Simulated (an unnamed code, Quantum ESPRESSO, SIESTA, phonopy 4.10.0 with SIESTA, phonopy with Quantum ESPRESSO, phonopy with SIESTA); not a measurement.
# C (Diamond): what a setting does to phonons from forces, part 2 of 2

Which setting is enough for the force constants of C (Diamond)?

Quantum ESPRESSO 7.5; DFT LDA, plane waves, GBRV ultrasoft pseudopotentials (first level; the others are named where they enter).

So far, highest optical zone-centre mode (no LO-TO term) (cm⁻¹): step 5 (from forces to phonons, Quantum ESPRESSO LDA (own cell)) 1323; step 7 (force constants by phonopy, energy shift 0.001 Ry) 1368.

## 9. Displaced cells, energy shift 0.005 Ry

Level of this step: DFT LDA, numerical atomic orbitals (DZP), PseudoDojo norm-conserving pseudopotentials converted to PSML (SIESTA).

The input, forces.py:

```python
import os
import numpy as np
from ase.io import read, write
from ase.units import Rydberg
from ase.calculators.siesta import Siesta
from ase.calculators.siesta.parameters import Species
from glob import glob

def calculator(label):
    return Siesta(label='siesta', directory=label, command='mpirun -n 2 siesta < PREFIX.fdf > PREFIX.out', xc='PW92', basis_set='DZP',
                  energy_shift=0.005 * Rydberg, mesh_cutoff=800 * Rydberg, spin='non-polarized', pseudo_path=os.path.abspath('pseudo'), symlink_pseudos=True,
                  species=[Species(symbol=e, basis_set='DZP', pseudopotential=e + '.psml') for e in ['C']],
                  fdf_arguments={'kgrid.MonkhorstPack': ['10 0 0 0.0', '0 10 0 0.0', '0 0 10 0.0'], 'SCF.DM.Tolerance': 1e-6, 'MaxSCFIterations': 200, 'SCF.MustConverge': True,
                                 'ElectronicTemperature': '0.01 eV', 'SCF.Mixer.Weight': 0.2, 'SCF.Mixer.History': 8, 'Diag.ParallelOverK': True,
                                 'Grid.CellSampling': ['0.5 0.5 0.0', '0.5 0.0 0.5', '0.0 0.5 0.5']})

forces = []
for name in sorted(glob('POSCAR-*')):
    atoms = read(name, format='vasp')
    atoms.calc = calculator(name.replace('POSCAR', 'disp'))
    forces.append(atoms.get_forces())
    print(name, 'energy', round(atoms.get_potential_energy(), 6), 'eV  largest force', round(float(abs(forces[-1]).max()), 5), 'eV/A', flush=True)
np.save('forces.npy', np.array(forces))
```

The input, POSCAR:

```
C 
 1.0000000000000000
    -1.7662758999999992    0.0000000000000000    1.7662758999999995
     0.0000000000000000    1.7662758999999997    1.7662758999999999
    -1.7662758999999992    1.7662758999999992    0.0000000000000000
 C  
   2
Direct
  0.5000000000000000  0.5000000000000000  0.5000000000000000
  0.2500000000000000  0.2500000000000000  0.2500000000000000
```

The input, displace.py:

```python
import phonopy
from phonopy.interface.calculator import read_crystal_structure, write_supercells_with_displacements

cell, info = read_crystal_structure('POSCAR', interface_mode='vasp')
ph = phonopy.Phonopy(cell, supercell_matrix=[1, 1, 1], primitive_matrix='P')
ph.generate_displacements(distance=0.02)
write_supercells_with_displacements('vasp', ph.supercell, ph.supercells_with_displacements)
ph.save('phonopy_disp.yaml')
print(len(ph.supercells_with_displacements), 'displaced supercells of', len(ph.supercell), 'atoms')
```

On the command line:

```sh
python displace.py
python forces.py
```

Log:

```text
POSCAR-001 energy -327.947086 eV  largest force 0.58983 eV/A
```

The largest force component is 0.59 eV/Å.

## 10. From forces to phonons, energy shift 0.005 Ry

The input, phonons.py:

```python
import numpy as np
import phonopy

ph = phonopy.load('phonopy_disp.yaml', produce_fc=False, is_nac=False)
f = np.load('forces.npy')
ph.forces = f - f.mean(axis=1, keepdims=True)
ph.produce_force_constants()
ph.symmetrize_force_constants()
ph.run_qpoints([[0, 0, 0]])
print('THz', np.round(ph.qpoints.frequencies[0], 3))
ph.set_irreps([0, 0, 0], degeneracy_tolerance=0.05)
ph.show_irreps()
```

On the command line:

```sh
python phonons.py
```

Log:

```text
THz [-0.    -0.     0.    41.197 41.197 41.197]

-------------------------------
  Irreducible representations
-------------------------------
q-point: [0. 0. 0.]
Point group: m-3m
Point group at q-point: m-3m

Original rotation matrices:

     1         2         3         4         5         6
 --------  --------  --------  --------  --------  --------
  1  0  0   1  1  1   0  1  0   0  0 -1   0  0  1  -1  0  0
  0  1  0   0  0 -1   1  0  0   1  1  1  -1 -1 -1   0 -1  0
  0  0  1  -1  0  0  -1 -1 -1   0 -1  0   1  0  0   1  1  1

     7         8         9        10        11        12
 --------  --------  --------  --------  --------  --------
[...]
13        14        15        16        17        18
 --------  --------  --------  --------  --------  --------
[...]
37        38        39        40        41        42
[...]
43        44        45        46        47        48
[...]
Transformation matrix:

-0.500  0.000 -0.500
 0.000  0.500  0.500
 0.500  0.500  0.000

[...]
C4^2       C2        C3        C2        C3        C4
[...]
C3        C2        C3        C4        C3        C4
[...]
C3        C2        C3        C2        C3        C4
[...]
i        S4        sgh       S4        sgh       sgd
[...]
sgh       sgd       S6        sgd       S6        S4
[...]
S6        sgd       S6        S4        S6        S4
 --------  --------  --------  --------  --------  --------
[...]
S6        sgd       S6        sgd       S6        S4
 --------  --------  --------  --------  --------  --------
[...]
0  0 -1   0  0 -1   0  0  1   0  0  1   0  0  1   0  0  1
  1  0  0   0 -1  0  -1  0  0   0  1  0   1  0  0   0 -1  0

Character table:

  1 (  -0.000): T1u
    ( 3,   0.0) ( 1,   0.0) ( 1, 180.0) ( 1,   0.0) ( 1, 180.0) ( 1, 180.0)
    ( 1, 180.0) ( 1, 180.0) ( 0,   0.0) ( 1, 180.0) ( 0,   0.0) ( 1,   0.0)
    ( 0,   0.0) ( 1, 180.0) ( 0,   0.0) ( 1,   0.0) ( 0,   0.0) ( 1,   0.0)
[...]
4 (  41.197): T2g
[...]
( 0,   0.0) ( 1,   0.0) ( 0,   0.0) ( 1, 180.0) ( 0,   0.0) ( 1, 180.0)
    ( 0,   0.0) ( 1,   0.0) ( 0,   0.0) ( 1,   0.0) ( 0,   0.0) ( 1, 180.0)
```

The highest optical mode goes from 1323 cm⁻¹ in the first run to 1374 cm⁻¹ in the same cell.

## 11. Side by side: Quantum ESPRESSO LDA GBRV ultrasoft 45 (own cell) and SIESTA LDA DZP, shift 0.005 Ry

Worked out from the results:

* root-mean-square difference: 51.37 cm⁻¹
* largest difference: 51.37 cm⁻¹

Optical modes, paired by symmetry label. Frequencies side by side, by row:

```csv
q (reciprocal lattice),mode,Quantum ESPRESSO LDA GBRV ultrasoft 45 (own cell) (cm⁻¹),"SIESTA LDA DZP, shift 0.005 Ry (cm⁻¹)"
0 0 0,4,1323,1374
0 0 0,5,1323,1374
0 0 0,6,1323,1374
```

The largest difference on the solved modes is 51.4 cm⁻¹, 3.9 % of the first level's highest frequency, on a mode that goes from 1323 to 1374 cm⁻¹.

## 12. Displaced cells, energy shift 0.01 Ry

Changes to forces.py since step 9:

```diff
@@ -10,3 +10,3 @@
     return Siesta(label='siesta', directory=label, command='mpirun -n 2 siesta < PREFIX.fdf > PREFIX.out', xc='PW92', basis_set='DZP',
-                  energy_shift=0.005 * Rydberg, mesh_cutoff=800 * Rydberg, spin='non-polarized', pseudo_path=os.path.abspath('pseudo'), symlink_pseudos=True,
+                  energy_shift=0.01 * Rydberg, mesh_cutoff=800 * Rydberg, spin='non-polarized', pseudo_path=os.path.abspath('pseudo'), symlink_pseudos=True,
                   species=[Species(symbol=e, basis_set='DZP', pseudopotential=e + '.psml') for e in ['C']],
```

POSCAR is that of step 9.

displace.py is that of step 9.

On the command line:

```sh
python displace.py
python forces.py
```

Log:

```text
POSCAR-001 energy -327.952556 eV  largest force 0.58941 eV/A
```

The largest force component is 0.59 eV/Å.

## 13. From forces to phonons, energy shift 0.01 Ry

phonons.py is that of step 10.

On the command line:

```sh
python phonons.py
```

Log:

```text
THz [-0.     0.     0.    41.182 41.182 41.182]

-------------------------------
  Irreducible representations
-------------------------------
q-point: [0. 0. 0.]
Point group: m-3m
Point group at q-point: m-3m

Original rotation matrices:

     1         2         3         4         5         6
 --------  --------  --------  --------  --------  --------
  1  0  0   1  1  1   0  1  0   0  0 -1   0  0  1  -1  0  0
  0  1  0   0  0 -1   1  0  0   1  1  1  -1 -1 -1   0 -1  0
  0  0  1  -1  0  0  -1 -1 -1   0 -1  0   1  0  0   1  1  1

     7         8         9        10        11        12
 --------  --------  --------  --------  --------  --------
[...]
13        14        15        16        17        18
 --------  --------  --------  --------  --------  --------
[...]
37        38        39        40        41        42
[...]
43        44        45        46        47        48
[...]
Transformation matrix:

-0.500  0.000 -0.500
 0.000  0.500  0.500
 0.500  0.500  0.000

[...]
C4^2       C2        C3        C2        C3        C4
[...]
C3        C2        C3        C4        C3        C4
[...]
C3        C2        C3        C2        C3        C4
[...]
i        S4        sgh       S4        sgh       sgd
[...]
sgh       sgd       S6        sgd       S6        S4
[...]
S6        sgd       S6        S4        S6        S4
 --------  --------  --------  --------  --------  --------
[...]
S6        sgd       S6        sgd       S6        S4
 --------  --------  --------  --------  --------  --------
[...]
0  0 -1   0  0 -1   0  0  1   0  0  1   0  0  1   0  0  1
  1  0  0   0 -1  0  -1  0  0   0  1  0   1  0  0   0 -1  0

Character table:

  1 (   0.000): T1u
    ( 3,   0.0) ( 1,   0.0) ( 1, 180.0) ( 1,   0.0) ( 1, 180.0) ( 1, 180.0)
    ( 1, 180.0) ( 1, 180.0) ( 0,   0.0) ( 1, 180.0) ( 0,   0.0) ( 1,   0.0)
    ( 0,   0.0) ( 1, 180.0) ( 0,   0.0) ( 1,   0.0) ( 0,   0.0) ( 1,   0.0)
[...]
4 (  41.182): T2g
[...]
( 0,   0.0) ( 1,   0.0) ( 0,   0.0) ( 1, 180.0) ( 0,   0.0) ( 1, 180.0)
    ( 0,   0.0) ( 1,   0.0) ( 0,   0.0) ( 1,   0.0) ( 0,   0.0) ( 1, 180.0)
```

The highest optical mode goes from 1323 cm⁻¹ in the first run to 1374 cm⁻¹ in the same cell.

## 14. Side by side: Quantum ESPRESSO LDA GBRV ultrasoft 45 (own cell) and SIESTA LDA DZP, shift 0.01 Ry

Numbers from this step:

```
root-mean-square difference : 50.87 cm⁻¹
largest difference          : 50.87 cm⁻¹
```

Optical modes, paired by symmetry label. Frequencies side by side, by row:

```csv
q (reciprocal lattice),mode,Quantum ESPRESSO LDA GBRV ultrasoft 45 (own cell) (cm⁻¹),"SIESTA LDA DZP, shift 0.01 Ry (cm⁻¹)"
0 0 0,4,1323,1374
0 0 0,5,1323,1374
0 0 0,6,1323,1374
```

The largest difference on the solved modes is 50.9 cm⁻¹, 3.8 % of the first level's highest frequency, on a mode that goes from 1323 to 1374 cm⁻¹.

## 15. Displaced cells, energy shift 0.02 Ry

Changes to forces.py since step 12:

```diff
@@ -10,3 +10,3 @@
     return Siesta(label='siesta', directory=label, command='mpirun -n 2 siesta < PREFIX.fdf > PREFIX.out', xc='PW92', basis_set='DZP',
-                  energy_shift=0.01 * Rydberg, mesh_cutoff=800 * Rydberg, spin='non-polarized', pseudo_path=os.path.abspath('pseudo'), symlink_pseudos=True,
+                  energy_shift=0.02 * Rydberg, mesh_cutoff=800 * Rydberg, spin='non-polarized', pseudo_path=os.path.abspath('pseudo'), symlink_pseudos=True,
                   species=[Species(symbol=e, basis_set='DZP', pseudopotential=e + '.psml') for e in ['C']],
```

POSCAR is that of step 12.

displace.py is that of step 12.

On the command line:

```sh
python displace.py
python forces.py
```

Log:

```text
POSCAR-001 energy -327.967708 eV  largest force 0.57961 eV/A
```

The largest force component is 0.58 eV/Å.

## 16. Force constants by phonopy, energy shift 0.02 Ry

phonons.py is that of step 13.

On the command line:

```sh
python phonons.py
```

Log:

```text
THz [-0.    -0.    -0.    40.836 40.836 40.836]

-------------------------------
  Irreducible representations
-------------------------------
q-point: [0. 0. 0.]
Point group: m-3m
Point group at q-point: m-3m

Original rotation matrices:

     1         2         3         4         5         6
 --------  --------  --------  --------  --------  --------
  1  0  0   1  1  1   0  1  0   0  0 -1   0  0  1  -1  0  0
  0  1  0   0  0 -1   1  0  0   1  1  1  -1 -1 -1   0 -1  0
  0  0  1  -1  0  0  -1 -1 -1   0 -1  0   1  0  0   1  1  1

     7         8         9        10        11        12
 --------  --------  --------  --------  --------  --------
[...]
13        14        15        16        17        18
 --------  --------  --------  --------  --------  --------
[...]
37        38        39        40        41        42
[...]
43        44        45        46        47        48
[...]
Transformation matrix:

-0.500  0.000 -0.500
 0.000  0.500  0.500
 0.500  0.500  0.000

[...]
C4^2       C2        C3        C2        C3        C4
[...]
C3        C2        C3        C4        C3        C4
[...]
C3        C2        C3        C2        C3        C4
[...]
i        S4        sgh       S4        sgh       sgd
[...]
sgh       sgd       S6        sgd       S6        S4
[...]
S6        sgd       S6        S4        S6        S4
 --------  --------  --------  --------  --------  --------
[...]
S6        sgd       S6        sgd       S6        S4
 --------  --------  --------  --------  --------  --------
[...]
0  0 -1   0  0 -1   0  0  1   0  0  1   0  0  1   0  0  1
  1  0  0   0 -1  0  -1  0  0   0  1  0   1  0  0   0 -1  0

Character table:

  1 (  -0.000): T1u
    ( 3,   0.0) ( 1,   0.0) ( 1, 180.0) ( 1,   0.0) ( 1, 180.0) ( 1, 180.0)
    ( 1, 180.0) ( 1, 180.0) ( 0,   0.0) ( 1, 180.0) ( 0,   0.0) ( 1,   0.0)
    ( 0,   0.0) ( 1, 180.0) ( 0,   0.0) ( 1,   0.0) ( 0,   0.0) ( 1,   0.0)
[...]
4 (  40.836): T2g
[...]
( 0,   0.0) ( 1,   0.0) ( 0,   0.0) ( 1, 180.0) ( 0,   0.0) ( 1, 180.0)
    ( 0,   0.0) ( 1,   0.0) ( 0,   0.0) ( 1,   0.0) ( 0,   0.0) ( 1, 180.0)
```

The highest optical mode goes from 1323 cm⁻¹ in the first run to 1362 cm⁻¹ in the same cell.

## 17. Side by side: Quantum ESPRESSO LDA GBRV ultrasoft 45 (own cell) and SIESTA LDA DZP, shift 0.02 Ry

Worked out from the results:

* root-mean-square difference: 39.35 cm⁻¹
* largest difference: 39.35 cm⁻¹

Optical modes, paired by symmetry label. Frequencies side by side, by row:

```csv
q (reciprocal lattice),mode,Quantum ESPRESSO LDA GBRV ultrasoft 45 (own cell) (cm⁻¹),"SIESTA LDA DZP, shift 0.02 Ry (cm⁻¹)"
0 0 0,4,1323,1362
0 0 0,5,1323,1362
0 0 0,6,1323,1362
```

The largest difference on the solved modes is 39.4 cm⁻¹, 3.0 % of the first level's highest frequency, on a mode that goes from 1323 to 1362 cm⁻¹.

## 18. Forces on displaced atoms, energy shift 0.05 Ry

Changes to forces.py since step 15:

```diff
@@ -10,3 +10,3 @@
     return Siesta(label='siesta', directory=label, command='mpirun -n 2 siesta < PREFIX.fdf > PREFIX.out', xc='PW92', basis_set='DZP',
-                  energy_shift=0.02 * Rydberg, mesh_cutoff=800 * Rydberg, spin='non-polarized', pseudo_path=os.path.abspath('pseudo'), symlink_pseudos=True,
+                  energy_shift=0.05 * Rydberg, mesh_cutoff=800 * Rydberg, spin='non-polarized', pseudo_path=os.path.abspath('pseudo'), symlink_pseudos=True,
                   species=[Species(symbol=e, basis_set='DZP', pseudopotential=e + '.psml') for e in ['C']],
```

POSCAR is that of step 15.

displace.py is that of step 15.

On the command line:

```sh
python displace.py
python forces.py
```

Log:

```text
POSCAR-001 energy -327.777145 eV  largest force 0.56086 eV/A
```

The largest force component is 0.56 eV/Å.

## 19. Force constants by phonopy, energy shift 0.05 Ry

phonons.py is that of step 16.

On the command line:

```sh
python phonons.py
```

Log:

```text
THz [-0.     0.     0.    40.171 40.171 40.171]

-------------------------------
  Irreducible representations
-------------------------------
q-point: [0. 0. 0.]
Point group: m-3m
Point group at q-point: m-3m

Original rotation matrices:

     1         2         3         4         5         6
 --------  --------  --------  --------  --------  --------
  1  0  0   1  1  1   0  1  0   0  0 -1   0  0  1  -1  0  0
  0  1  0   0  0 -1   1  0  0   1  1  1  -1 -1 -1   0 -1  0
  0  0  1  -1  0  0  -1 -1 -1   0 -1  0   1  0  0   1  1  1

     7         8         9        10        11        12
 --------  --------  --------  --------  --------  --------
[...]
13        14        15        16        17        18
 --------  --------  --------  --------  --------  --------
[...]
37        38        39        40        41        42
[...]
43        44        45        46        47        48
[...]
Transformation matrix:

-0.500  0.000 -0.500
 0.000  0.500  0.500
 0.500  0.500  0.000

[...]
C4^2       C2        C3        C2        C3        C4
[...]
C3        C2        C3        C4        C3        C4
[...]
C3        C2        C3        C2        C3        C4
[...]
i        S4        sgh       S4        sgh       sgd
[...]
sgh       sgd       S6        sgd       S6        S4
[...]
S6        sgd       S6        S4        S6        S4
 --------  --------  --------  --------  --------  --------
[...]
S6        sgd       S6        sgd       S6        S4
 --------  --------  --------  --------  --------  --------
[...]
0  0 -1   0  0 -1   0  0  1   0  0  1   0  0  1   0  0  1
  1  0  0   0 -1  0  -1  0  0   0  1  0   1  0  0   0 -1  0

Character table:

  1 (  -0.000): T1u
    ( 3,   0.0) ( 1,   0.0) ( 1, 180.0) ( 1,   0.0) ( 1, 180.0) ( 1, 180.0)
    ( 1, 180.0) ( 1, 180.0) ( 0,   0.0) ( 1, 180.0) ( 0,   0.0) ( 1,   0.0)
    ( 0,   0.0) ( 1, 180.0) ( 0,   0.0) ( 1,   0.0) ( 0,   0.0) ( 1,   0.0)
[...]
4 (  40.171): T2g
[...]
( 0,   0.0) ( 1,   0.0) ( 0,   0.0) ( 1, 180.0) ( 0,   0.0) ( 1, 180.0)
    ( 0,   0.0) ( 1,   0.0) ( 0,   0.0) ( 1,   0.0) ( 0,   0.0) ( 1, 180.0)
```

The highest optical mode goes from 1323 cm⁻¹ in the first run to 1340 cm⁻¹ in the same cell.

## 20. Side by side: Quantum ESPRESSO LDA GBRV ultrasoft 45 (own cell) and SIESTA LDA DZP, shift 0.05 Ry

Worked out from the results:

```
root-mean-square difference : 17.17 cm⁻¹
largest difference          : 17.17 cm⁻¹
```

Optical modes, paired by symmetry label. Frequencies side by side, by row:

```csv
q (reciprocal lattice),mode,Quantum ESPRESSO LDA GBRV ultrasoft 45 (own cell) (cm⁻¹),"SIESTA LDA DZP, shift 0.05 Ry (cm⁻¹)"
0 0 0,4,1323,1340
0 0 0,5,1323,1340
0 0 0,6,1323,1340
```

The largest difference on the solved modes is 17.2 cm⁻¹, 1.3 % of the first level's highest frequency, on a mode that goes from 1323 to 1340 cm⁻¹.

## 21. The ladder

Results are set side by side.

Optical modes at the zone centre, no LO-TO term. Levels:

```csv
level,volume (Å³/atom),highest (cm⁻¹),median (cm⁻¹),lowest optical (cm⁻¹),imaginary modes
Quantum ESPRESSO LDA GBRV ultrasoft 45 (own cell),5.51,1323,1323,1323,0
"SIESTA LDA DZP, shift 0.001 Ry",5.51,1368,1368,1368,0
"SIESTA LDA DZP, shift 0.005 Ry",5.51,1374,1374,1374,0
"SIESTA LDA DZP, shift 0.01 Ry",5.51,1374,1374,1374,0
"SIESTA LDA DZP, shift 0.02 Ry",5.51,1362,1362,1362,0
"SIESTA LDA DZP, shift 0.05 Ry",5.51,1340,1340,1340,0
```

The highest mode spans 1322.8 to 1374.2 cm⁻¹ over the rows.

## 22. Outcome

| Property | Result |
| --- | --- |
| space group after relaxation | Fd-3m |
| highest and lowest optical mode, Quantum ESPRESSO LDA GBRV ultrasoft 45 (own cell) | 1323 and 1323 cm⁻¹ |
| highest and lowest optical mode, SIESTA LDA DZP, shift 0.001 Ry | 1368 and 1368 cm⁻¹ |
| highest and lowest optical mode, SIESTA LDA DZP, shift 0.005 Ry | 1374 and 1374 cm⁻¹ |
| highest and lowest optical mode, SIESTA LDA DZP, shift 0.01 Ry | 1374 and 1374 cm⁻¹ |
| highest and lowest optical mode, SIESTA LDA DZP, shift 0.02 Ry | 1362 and 1362 cm⁻¹ |
| highest and lowest optical mode, SIESTA LDA DZP, shift 0.05 Ry | 1340 and 1340 cm⁻¹ |
| highest optical zone-centre mode (no LO-TO term) (first level) | 1323 cm⁻¹ |

In words: Beside shift 0.001 Ry, shift 0.005 Ry, shift 0.01 Ry and shift 0.02 Ry hold all modes within the tolerance of 13 cm⁻¹, while shift 0.05 Ry moves one by 28.5 cm⁻¹. Against the plane-wave reference shift 0.001 Ry misses by 3.5 % of its highest frequency (root mean square), an offset that the series doesn't resolve (program, basis, potentials); shift 0.05 Ry comes nearer, at 1.3 %. With Quantum ESPRESSO LDA the optical modes of C (Diamond) at the zone centre lie at 1323 cm⁻¹, so it is stable at Γ. No row of the table has an imaginary mode at the zone centre; other wavevectors were not solved. All members share one cell. These are harmonic frequencies at zero temperature: anharmonic shifts and linewidths and thermal expansion are left out. The unnamed code's run uses PAW files made for PBE under another functional.

[Host names and launcher messages were left out of these logs when they were recorded.]

[Logs are printed without paths, hosts, clocks, repeated set-up lines and the standing remarks that a program may print on its own settings, such as how far it seeks lower states.]

[Hosts, paths, dates, database ids (printed as entryN), source tags and the programs' standing remarks are cut or masked in the printed files.]
